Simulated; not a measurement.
**The gap of CrPbO4 (Crocoite): a ladder of methods and an error budget**

Aim: a best estimate of the quasiparticle gap of CrPbO4 (Crocoite), with each correction and its cost laid out.

Main program and level: unnamed code; density functionals, hybrids, G0W0, plane waves, PAW.

**Experimental background.**

- Gap 2.3 eV: direct optical gap from absorption edge; optical absorption; bulk crystal (20 micrometre platelet cleaved from natural crystal, 0.06 % Fe) (“Tuning the band gap of PbCrO4 through high-pressure: Evidence of wide-to-narrow semiconductor transitions”, 2014, arxiv:1402.2139).

Most raw output is cut from this account.

In doubt: the elements are of a kind flagged for part-filled d or f shells, though by formal charges that shell is empty here, so the flag may not apply.

### 1. Set-up

The structure is monoclinic, space group P2_1/c (No. 14). Conventional cell: a = 6.790 Å, b = 7.430 Å, c = 8.718 Å, α = 90.00°, β = 127.10°, γ = 90.00°. Cr has 4 O at 1.63 to 1.66 Å nearest. Pb has 6 O at 2.46 to 2.73 Å nearest. Nearest to O lie 1 Cr at 1.66 Å and 2 Pb at 2.46 to 2.54 Å. O has 1 Cr at 1.64 Å and 1 Pb at 2.47 Å nearest. Nearest to O lie 1 Cr at 1.64 Å and 1 Pb at 2.53 Å. Nearest to O lie 1 Cr at 1.63 Å and 2 Pb at 2.56 to 2.73 Å. Farther neighbours and most contacts between anions are not listed.

Geometry: measured cell, ions relaxed with LDA. The runs that relaxed it are not among those shown. Spin-orbit coupling is left out unless a step names it. The default PAW set here is soft_2. Its files were made with PBE.

### 2. LDA bands

Levels along a band path, at the cheap level, show where the edges lie and whether the meshes to come will hold them.

This step: DFT, LDA, plane waves, PAW.

Input file input.yaml:

```yaml
crystal:
  lattice:
    - [6.79, 0.0, 0.0]
    - [0.0, 7.43, 0.0]
    - [-5.2586571924, 0.0, 6.9533725059]
  atoms:
    - { symbol: Cr, position: [0.6827455781, 0.1648256637, 0.7987421291] }
    - { symbol: Cr, position: [0.3172544219, 0.6648256637, 0.7012578709] }
    - { symbol: Cr, position: [0.3172544219, 0.8351743363, 0.2012578709] }
    - { symbol: Cr, position: [0.6827455781, 0.3351743363, 0.2987421291] }
    - { symbol: Pb, position: [0.1871410961, 0.1341125341, 0.7842370291] }
    - { symbol: Pb, position: [0.8128589039, 0.6341125341, 0.7157629709] }
    - { symbol: Pb, position: [0.8128589039, 0.8658874659, 0.2157629709] }
    - { symbol: Pb, position: [0.1871410961, 0.3658874659, 0.2842370291] }
    - { symbol: O, position: [0.6494316439, 0.0945511798, 0.9623487129] }
    - { symbol: O, position: [0.3505683561, 0.5945511798, 0.5376512871] }
    - { symbol: O, position: [0.3505683561, 0.9054488202, 0.0376512871] }
    - { symbol: O, position: [0.6494316439, 0.4054488202, 0.4623487129] }
    - { symbol: O, position: [0.8549356126, 0.3467126587, 0.8754310506] }
    - { symbol: O, position: [0.1450643874, 0.8467126587, 0.6245689494] }
    - { symbol: O, position: [0.1450643874, 0.6532873413, 0.1245689494] }
    - { symbol: O, position: [0.8549356126, 0.1532873413, 0.3754310506] }
    - { symbol: O, position: [0.1828208078, 0.5129152685, 0.7454805302] }
    - { symbol: O, position: [0.8171791922, 1.0129152685, 0.7545194698] }
    - { symbol: O, position: [0.8171791922, 0.4870847315, 0.2545194698] }
    - { symbol: O, position: [0.1828208078, -0.0129152685, 0.2454805302] }
    - { symbol: O, position: [0.4038137271, 0.2105375638, 0.6106746281] }
    - { symbol: O, position: [0.5961862729, 0.7105375638, 0.8893253719] }
    - { symbol: O, position: [0.5961862729, 0.7894624362, 0.3893253719] }
    - { symbol: O, position: [0.4038137271, 0.2894624362, 0.1106746281] }
kpoints:
  mp_grid: { grid: [4, 4, 4] }
  band_path:
    path:
      - [0.0, 0.0, 0.0]
      - [0.0, 0.5, 0.0]
      - [0.0, 0.5, 0.5]
      - [0.0, 0.0, 0.5]
      - [0.0, 0.0, 0.0]
      - [-0.5, 0.0, 0.5]
      - [-0.5, 0.5, 0.5]
      - [0.0, 0.5, 0.0]
      - [-0.5, 0.5, 0.0]
      - [-0.5, 0.0, 0.0]
      - [0.0, 0.0, 0.0]
    npoints: 10
hamiltonian:
  xc: lda
scf:
  occupations: { method: fermi_dirac, width: 0.02 }
  n_extra_bands: 12
output:
  eigenvalues: true
```

The run is started by

```console
$ dft run input.yaml --threads 16 --pin off --max-ram 82944MiB --backend cuda --events-out ev --progress --plain --runs-dir out --devices 1 --max-vram 78GiB
```

Run time: 6.3 s. Hardware: 1 × NVIDIA GB200 (shared by 2 runs) with 16 threads of Arm Neoverse V2, shared host; peak memory 1.2 GiB; 25 s of CPU time.

Numbers from this step:

```yaml
filled_bands: 104
gap: 1.750 eV
valence_top_at: k = (-0.500, 0.000, 0.250)
conduction_bottom_at: Y_2
least_direct_gap: 1.834 eV
```

The gap is indirect, with the least direct gap 0.08 eV higher.

The electronic bands at the labelled points (eV, zero at the top of the highest nominally filled band):

| point | band 101 | band 102 | band 103 | band 104 | band 105 | band 106 | band 107 | band 108 |
| --- | --- | --- | --- | --- | --- | --- | --- | --- |
| Γ | -0.67 | -0.49 | -0.47 | -0.44 | 2.27 | 2.30 | 2.52 | 2.66 |
| halfway | -0.71 | -0.56 | -0.47 | -0.40 | 2.30 | 2.35 | 2.51 | 2.55 |
| Z | -0.66 | -0.66 | -0.45 | -0.45 | 2.39 | 2.39 | 2.46 | 2.46 |
| halfway | -0.70 | -0.70 | -0.55 | -0.55 | 2.42 | 2.42 | 2.46 | 2.46 |
| D | -0.66 | -0.66 | -0.62 | -0.62 | 2.42 | 2.42 | 2.52 | 2.52 |
| halfway | -0.76 | -0.76 | -0.57 | -0.57 | 2.40 | 2.40 | 2.58 | 2.58 |
| B | -0.76 | -0.76 | -0.60 | -0.60 | 2.38 | 2.38 | 2.60 | 2.60 |
| halfway | -0.81 | -0.67 | -0.51 | -0.50 | 2.34 | 2.35 | 2.54 | 2.60 |
| Γ | -0.67 | -0.49 | -0.47 | -0.44 | 2.27 | 2.30 | 2.52 | 2.66 |
| halfway | -0.65 | -0.54 | -0.35 | -0.17 | 2.14 | 2.31 | 2.41 | 2.49 |
| A | -0.59 | -0.59 | -0.05 | -0.05 | 2.02 | 2.02 | 2.34 | 2.34 |
| halfway | -0.63 | -0.63 | -0.10 | -0.10 | 2.06 | 2.06 | 2.30 | 2.30 |
| E | -0.71 | -0.71 | -0.16 | -0.16 | 2.16 | 2.16 | 2.21 | 2.21 |
| halfway | -0.70 | -0.70 | -0.31 | -0.31 | 2.30 | 2.30 | 2.40 | 2.40 |
| Z | -0.66 | -0.66 | -0.45 | -0.45 | 2.39 | 2.39 | 2.46 | 2.46 |
| halfway | -0.61 | -0.61 | -0.40 | -0.40 | 2.28 | 2.28 | 2.46 | 2.46 |
| C2 | -0.53 | -0.53 | -0.29 | -0.29 | 2.02 | 2.02 | 2.34 | 2.34 |
| halfway | -0.60 | -0.60 | -0.28 | -0.17 | 1.84 | 2.16 | 2.29 | 2.33 |
| Y2 | -0.75 | -0.63 | -0.25 | -0.10 | 1.75 | 2.22 | 2.27 | 2.27 |
| halfway | -0.74 | -0.55 | -0.38 | -0.31 | 2.11 | 2.32 | 2.36 | 2.46 |
| Γ | -0.67 | -0.49 | -0.47 | -0.44 | 2.27 | 2.30 | 2.52 | 2.66 |

### 3. LDA+SOC

The many-body steps leave out spin-orbit coupling, so its effect is taken from a two-component run, with twice the bands.

This step: DFT, LDA with spin-orbit coupling, plane waves, PAW.

Changes to input.yaml since step 2:

```diff
@@ -38,10 +38,8 @@
       - [0.0, 0.0, 0.5]
-      - [0.0, 0.0, 0.0]
       - [-0.5, 0.0, 0.5]
       - [-0.5, 0.5, 0.5]
-      - [0.0, 0.5, 0.0]
       - [-0.5, 0.5, 0.0]
       - [-0.5, 0.0, 0.0]
-      - [0.0, 0.0, 0.0]
-    npoints: 10
+      - [-0.5, 0.0, 0.25]
+    npoints: 1
 hamiltonian:
@@ -49,4 +47,7 @@
 scf:
-  occupations: { method: fermi_dirac, width: 0.02 }
-  n_extra_bands: 12
+  occupations: { method: fixed }
+  n_extra_bands: 24
+magnetization:
+  noncollinear: true
+  spin_orbit: true
 output:
```

Elapsed: 4.7 s, on 1 × NVIDIA GB200 (shared by 2 runs) with 16 threads; peak memory 2 GiB.

Numbers from this step:

- gap: 1.677 eV
- valence top at: k = (-0.500, 0.000, 0.250)
- conduction bottom at: Y_2
- least direct gap: 1.760 eV

The gap stands −0.07 eV against LDA.

### 4. HSE06

HSE06 mixes in a quarter of exact exchange at short range. Exchange couples all pairs of k points, which makes a full band path dear, so levels are read on the mesh and at chosen points.

This step: DFT, HSE06, plane waves, PAW.

Changes to input.yaml since step 3:

```diff
@@ -31,3 +31,3 @@
 kpoints:
-  mp_grid: { grid: [4, 4, 4] }
+  mp_grid: { grid: [4, 2, 2] }
   band_path:
@@ -45,9 +45,6 @@
 hamiltonian:
-  xc: lda
+  xc: hse06
 scf:
   occupations: { method: fixed }
-  n_extra_bands: 24
-magnetization:
-  noncollinear: true
-  spin_orbit: true
+  n_extra_bands: 12
 output:
```

Wall time 28 s (1 × NVIDIA GB200 (shared by 2 runs) with 16 threads); peak memory 2.8 GiB; 4.1 min of CPU time.

This step gave:

- gap: 2.758 eV
- valence top at: k = (-0.500, 0.000, 0.250)
- conduction bottom at: Y_2
- least direct gap: 2.845 eV

The gap stands +1.01 eV against LDA.

### 5. HSE06+SOC

This step: DFT, HSE06 with spin-orbit coupling, plane waves, PAW.

Changes to input.yaml since step 4:

```diff
@@ -48,3 +48,6 @@
   occupations: { method: fixed }
-  n_extra_bands: 12
+  n_extra_bands: 24
+magnetization:
+  noncollinear: true
+  spin_orbit: true
 output:
```

The job ended after 1.8 min (1 × NVIDIA GB200 (shared by 2 runs) with 16 threads; peak memory 6.8 GiB; 16 min of CPU time).

Numbers from this step:

```yaml
gap: 2.676 eV
valence_top_at: k = (-0.500, 0.000, 0.250)
conduction_bottom_at: Y_2
least_direct_gap: 2.760 eV
```

The gap stands −0.08 eV against HSE06.

### 6. G0W0, 4×2×2 mesh, 680 empty bands, screening to 90 eV, hard PAW files

Now the one-shot GW correction: screening in the RPA, then the self-energy of the levels asked for. This step takes hard PAW files.

This step: G0W0 on LDA, plane waves, PAW.

Changes to input.yaml since step 5:

```diff
@@ -32,23 +32,12 @@
   mp_grid: { grid: [4, 2, 2] }
-  band_path:
-    path:
-      - [0.0, 0.0, 0.0]
-      - [0.0, 0.5, 0.0]
-      - [0.0, 0.5, 0.5]
-      - [0.0, 0.0, 0.5]
-      - [-0.5, 0.0, 0.5]
-      - [-0.5, 0.5, 0.5]
-      - [-0.5, 0.5, 0.0]
-      - [-0.5, 0.0, 0.0]
-      - [-0.5, 0.0, 0.25]
-    npoints: 1
 hamiltonian:
-  xc: hse06
+  xc: lda
+  pseudopotentials: { kind: paw, source: dft }
 scf:
   occupations: { method: fixed }
-  n_extra_bands: 24
-magnetization:
-  noncollinear: true
-  spin_orbit: true
-output:
-  eigenvalues: true
+gw:
+  n_empty_bands: 680
+  ecut_chi: 90.0
+  qp_bands: [v4, c4]
+  qp_kpoints: band_edges
+  screening: { model: contour_deformation }
```

Elapsed: 66 s, on 1 × NVIDIA GB200 (shared by 2 runs) with 16 threads; peak memory 8.2 GiB; 2.9 min of CPU time.

This step gave:

- bands summed: 800
- RPA ε∞ on this mesh (eigenvalues): 4.610, 4.955, 6.031
- plane waves in the screening matrix: 685
- G0W0 gap on the mesh: 3.460 eV
- k of the valence top: -0.5, 0, -0.5
- k of the conduction bottom: -0.5, 0, 0
- starting gap on the mesh: 1.806 eV
- least direct G0W0 gap on the computed points: 3.529 eV

The gap on the mesh goes from 1.81 eV to 3.46 eV, a correction of +1.65 eV. Between the two edge states, bare exchange in place of the xc potential would open the gap by 9.49 eV, and correlation takes back 7.84 eV. The start differs from the 1.75 eV found before because this mesh misses an edge (the files differ too).

### 7. G0W0, 4×2×2 mesh, 1463 empty bands, screening to 150 eV, hard PAW files

Another rung: the empty bands reach about as high as the screening cutoff, so the two stay in balance.

Changes to input.yaml since step 6:

```diff
@@ -38,4 +38,4 @@
 gw:
-  n_empty_bands: 680
-  ecut_chi: 90.0
+  n_empty_bands: 1463
+  ecut_chi: 150.0
   qp_bands: [v4, c4]
```

The job ended after 2.6 min (1 × NVIDIA GB200 (shared by 2 runs) with 16 threads; peak memory 14 GiB).

Numbers from this step:

| Property | Result |
| --- | --- |
| bands summed | 1583 |
| RPA ε∞ on this mesh (eigenvalues) | 4.581, 4.916, 5.986 |
| plane waves in the screening matrix | 1459 |
| G0W0 gap on the mesh | 3.450 eV |
| k of the valence top | -0.5, 0, -0.5 |
| k of the conduction bottom | -0.5, 0, 0 |
| starting gap on the mesh | 1.806 eV |
| least direct G0W0 gap on the computed points | 3.519 eV |

Against the run with 4×2×2 mesh, 680 empty bands, screening to 90 eV, hard PAW files, the gap moves by −0.009 eV.

### 8. G0W0, 4×2×2 mesh, 2961 empty bands, screening to 240 eV, hard PAW files

Changes to input.yaml since step 7:

```diff
@@ -38,4 +38,4 @@
 gw:
-  n_empty_bands: 1463
-  ecut_chi: 150.0
+  n_empty_bands: 2961
+  ecut_chi: 240.0
   qp_bands: [v4, c4]
```

The job ended after 6.6 min (1 × NVIDIA GB200 (shared by 2 runs) with 16 threads; peak memory 30 GiB; 15 min of CPU time).

Numbers from this step:

```yaml
bands_summed: 3081
rpa_eps_infinity_on_this_mesh_eigenvalues: 4.571, 4.903, 5.968
plane_waves_in_the_screening_matrix: 2963
q_points_in_the_mesh: 16
g0w0_gap_on_the_mesh: 3.459 eV
k_of_the_valence_top: -0.5, 0, -0.5
k_of_the_conduction_bottom: -0.5, 0, 0
starting_gap_on_the_mesh: 1.806 eV
z_at_the_valence_top: 0.7299
z_at_the_conduction_bottom: 0.7142
least_direct_g0w0_gap_on_the_computed_points: 3.526 eV
```

Against the run with 4×2×2 mesh, 1463 empty bands, screening to 150 eV, hard PAW files, the gap moves by +0.009 eV.

Limits: finite bands, cutoff and mesh; no spin polarisation; d states lean on the start; no spin-orbit coupling; coarse k mesh. v1 is the top filled band, c1 the lowest empty one. Levels before and after the correction, in eV, zero at the valence-band top of each column:

```
           conduction bottom  valence top
Kohn-Sham               1.81         0.00
     G0W0               3.46         0.00
```

```
                         level  occupation  energy (eV)
Kohn-Sham        (-0.5 0 0) v3           2       -0.586
Kohn-Sham        (-0.5 0 0) v2           2       -0.202
Kohn-Sham        (-0.5 0 0) v1           2       -0.041
Kohn-Sham        (-0.5 0 0) c1           0        1.806
Kohn-Sham        (-0.5 0 0) c2           0        2.279
Kohn-Sham        (-0.5 0 0) c3           0        2.322
Kohn-Sham     (-0.5 0 -0.5) v3           2       -0.536
Kohn-Sham  (-0.5 0 -0.5) v2-v1           2        0.000
Kohn-Sham  (-0.5 0 -0.5) c1-c2           0        2.077
Kohn-Sham     (-0.5 0 -0.5) c3           0        2.393
     G0W0        (-0.5 0 0) v3           2       -0.649
     G0W0        (-0.5 0 0) v2           2       -0.285
     G0W0        (-0.5 0 0) v1           2       -0.067
     G0W0        (-0.5 0 0) c1           0        3.459
     G0W0        (-0.5 0 0) c2           0        3.938
     G0W0        (-0.5 0 0) c3           0        4.010
     G0W0     (-0.5 0 -0.5) v3           2       -0.653
     G0W0  (-0.5 0 -0.5) v2-v1           2        0.000
     G0W0  (-0.5 0 -0.5) c1-c2           0        3.724
     G0W0     (-0.5 0 -0.5) c3           0        4.045
```

The parts of the quasiparticle energy at the two band edges (eV; QP = start + Σx + Σc − Vxc):

```
       run               edge  start      Σx     Σc     Vxc     Z    QP
 800 bands        valence top   6.26  -23.75   2.84  -20.94  0.74  6.28
 800 bands  conduction bottom   8.07  -17.99  -5.00  -24.67  0.72  9.74
1583 bands        valence top   6.26  -23.75   2.56  -20.94  0.73  6.01
1583 bands  conduction bottom   8.07  -17.99  -5.28  -24.67  0.72  9.46
3081 bands        valence top   6.26  -23.75   2.33  -20.94  0.73  5.78
3081 bands  conduction bottom   8.07  -17.99  -5.51  -24.67  0.71  9.24
```

### 9. G0W0@LDA, 4×4×4 mesh, 680 empty bands, screening to 90 eV, hard PAW files

Only the mesh changes. It samples the long-range screening, which converges on its own terms. Bands and cutoff differ from the step before, so it is read against an earlier run that matches them.

Changes to input.yaml since step 8:

```diff
@@ -31,3 +31,3 @@
 kpoints:
-  mp_grid: { grid: [4, 2, 2] }
+  mp_grid: { grid: [4, 4, 4] }
 hamiltonian:
@@ -38,4 +38,4 @@
 gw:
-  n_empty_bands: 2961
-  ecut_chi: 240.0
+  n_empty_bands: 680
+  ecut_chi: 90.0
   qp_bands: [v4, c4]
```

It took 7.8 min on 1 × NVIDIA GB200 (shared by 2 runs) with 16 threads; peak memory 15 GiB; 18 min of CPU time.

This step gave:

- bands summed: 800
- RPA ε∞ on this mesh (eigenvalues): 4.606, 4.961, 6.014
- plane waves in the screening matrix: 685
- G0W0 gap on the mesh: 3.422 eV
- k of the valence top: -0.5, 0, 0.25
- k of the conduction bottom: -0.5, 0, 0
- starting gap on the mesh: 1.752 eV
- least direct G0W0 gap on the computed points: 3.505 eV

Against the run with 4×2×2 mesh, 680 empty bands, screening to 90 eV, hard PAW files, the gap moves by −0.04 eV, while the start moved by −0.05 eV. A band edge is found at another k point on this mesh.

(Continued in part 2 of 2.)

[Paths, hosts, dates, memory and timing lines, banners, echoed tables and standing remarks are left out of the program output.]

[Logs are printed without paths, hosts, clocks, repeated set-up lines and the standing remarks that a program may print on its own settings, such as how far it seeks lower states.]

[Runs of the session that timed out or met a known fault of the program may be left out.]

[Cells called generated may have been cut or substituted from an entry of the Crystallography Open Database or the Materials Project.]

[Hosts, paths, dates, database ids (printed as entryN), source tags and the programs' standing remarks are cut or masked in the printed files.]
